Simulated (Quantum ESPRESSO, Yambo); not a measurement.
AlN (F-43m), treated twice.

```xyz
2
Lattice="0.0000 2.1840 2.1840 2.1840 0.0000 2.1840 2.1840 2.1840 0.0000" Properties=species:S:1:pos:R:3 pbc="T T T"
Al    0.0000    0.0000    0.0000
N     3.2760    3.2760    3.2760
```

The cell and positions are those that the Materials Project relaxed with its own functionals (PBE, PBE+U or r2SCAN), kept fixed. This is not the form that AlN usually takes at ambient conditions.

The first (Yambo, G0W0 on PBE, norm-conserving files, 6×6×6 mesh, 58 bands, screening to 142.9 eV, Godby-Needs plasmon pole) moved the gap on the mesh from 3.32 eV to 4.40 eV.

Question: What gap does the second give (Yambo, one-shot COHSEX on PBE, norm-conserving files, 6×6×6 mesh, 58 bands, screening to 142.9 eV, static)?

5.70 eV, that is +1.31 eV from the first. The static limit lacks the factor Z and usually overshoots.

In the one-shot COHSEX run levels were corrected at 2 k points alone, so a gap called «on the mesh» is the least over those, and an edge elsewhere would be missed.

Wall times in the study that this comes from, which may hold more runs than are used here (PBE, AlN, 2 atoms, cutoff 72 Ry), all on 8 MPI ranks of Arm Neoverse V1, shared host:

| program | run | k-mesh | bands | wall time |
| --- | --- | --- | --- | --- |
| Quantum ESPRESSO's pw.x | SCF | 8×8×8 | – | 1.8 s |
| Quantum ESPRESSO's pw.x | states at fixed density | 6×6×6 | 137 | 4.6 s |

Each time is that of one step. Some steps read the files of earlier runs, which need not all be listed here.

[Paths, hosts, dates, memory and timing lines, banners, echoed tables and standing remarks are left out of the program output.]

[Logs are printed without paths, hosts, clocks, repeated set-up lines and the standing remarks that a program may print on its own settings, such as how far it seeks lower states.]

[Runs of the session that timed out or met a known fault of the program may be left out.]

[Hosts, paths, dates, database ids (printed as entryN), source tags and the programs' standing remarks are cut or masked in the printed files.]

[This study's Quantum ESPRESSO runs used version 7.5.]
